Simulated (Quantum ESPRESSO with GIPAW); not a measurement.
# AlN: how strain moves the 15N line

GIPAW runs (PBEsol, plane-wave PAW from pslibrary 1.0.0 recipes, cutoffs 55 and 340 Ry, one 8×8×8 mesh for all shielding runs; Quantum ESPRESSO with GIPAW, a patched development version; no spin-orbit coupling, no macroscopic shape term) on AlN, space group Fm-3m before straining. The cell below is strained along the z axis of the cell given, with the other two held, and the atoms were let relax in pw.x at each strain but kept their fractional coordinates.

```
Al N
1.0
     0.00000    1.97800    1.97800
     1.97800    0.00000    1.97800
     1.97800    1.97800    0.00000
Al N
1 1
Direct
  0.00000 0.00000 0.00000
  0.50000 0.50000 0.50000
```

The cell is an entry of the Crystallography Open Database; it need not be the form that is stable at ambient conditions.

The bonds are those of N (atom 2; bound to Al6). One row is withheld.

| strain (%) | mean bond (Å) | σ_iso Al (ppm) | σ_iso N (ppm) | span N (ppm) |
| --- | --- | --- | --- | --- |
| -1.5 | 1.9681 | 562.87 | 135.82 | 0.6 |
| -1.125 | 1.9706 | 562.93 | 135.12 | 0.5 |
| -0.75 | 1.9731 | 562.97 | 134.40 | 0.3 |
| 0 | 1.9780 | 562.99 | 132.93 | 0.0 |
| +0.375 | 1.9805 | 562.97 | 132.17 | 0.2 |
| +0.75 | 1.9829 | ? | ? | ? |
| +1.5 | 1.9879 | 562.77 | 129.82 | 0.7 |

**Task.** Fit σ_iso of N against strain, judge whether a straight line is enough, and predict the withheld row at +0.75 %.

1. With n = 6: Σx = -1.500, Σy = 800.26, Σx² = 6.4688, Σxy = -212.246.

2. Slope b = (nΣxy − ΣxΣy)/(nΣx² − (Σx)²) = -2.00 ppm per %, intercept a = (Σy − bΣx)/n = 132.88 ppm.

3. Residuals (run less line), in the order of the table: -0.06, -0.01, +0.02, +0.05, +0.04, -0.06 ppm. They bend in one sense; the largest is 1.0 % of the range of σ, so a line serves for most purposes and a parabola takes up the rest: σ = 132.93 − 2.000 x − 0.048 x², with residuals of 0.01 ppm or less.

4. At +0.75 % (inside the fitted range) the line gives 131.38 ppm and the parabola 131.40 ppm.

5. The run gives:

| strain (%) | mean bond (Å) | σ_iso Al (ppm) | σ_iso N (ppm) | span N (ppm) |
| --- | --- | --- | --- | --- |
| +0.75 | 1.9829 | 562.92 | 131.40 | 0.3 |

Prediction less run: the line misses by -0.02 ppm, the parabola hits it to the digits shown. By the parabola, a strain of +1 % changes σ of N by -2.05 ppm and one of −1 % by +1.95 ppm; the mean slope is -2.00 ppm per %, or 3.0 ppm for 0.01 Å of mean bond length. The shift moves the opposite way, scaled by the slope of a reference line. Over the table σ of Al goes from 562.87 to 562.77 ppm, not steadily. Zero strain is the database's lattice, not this functional's rest cell, and neither cutoff nor mesh was tested for the slopes. The omitted shape term, common to all sites, changes with strain too. This build of gipaw.x prints that it is not audited and that its numbers are no references by themselves.

Measured cost of this study's runs, whether or not they are used above (PBEsol, AlN, 2 atoms, k-mesh 8×8×8, cutoff 55 Ry), all on 4 MPI ranks of Arm Neoverse V1, shared host:

| program | run | runs | wall time |
| --- | --- | --- | --- |
| Quantum ESPRESSO's pw.x | SCF | 7 | 4.3 to 6 s each |
| Quantum ESPRESSO's gipaw.x | NMR shieldings | 7 | 11 to 21 s each |

Each time is that of one step. Some steps read the files of earlier runs, which need not all be listed here.

[Banner, clock, file and message-heading lines were taken out of the pw.x and gipaw.x logs.]

[Logs are printed without paths, hosts, clocks, repeated set-up lines and the standing remarks that a program may print on its own settings, such as how far it seeks lower states.]

[Hosts, paths, dates, database ids (printed as entryN), source tags and the programs' standing remarks are cut or masked in the printed files.]

[This study's Quantum ESPRESSO runs used a patched development version (8.0dev).]
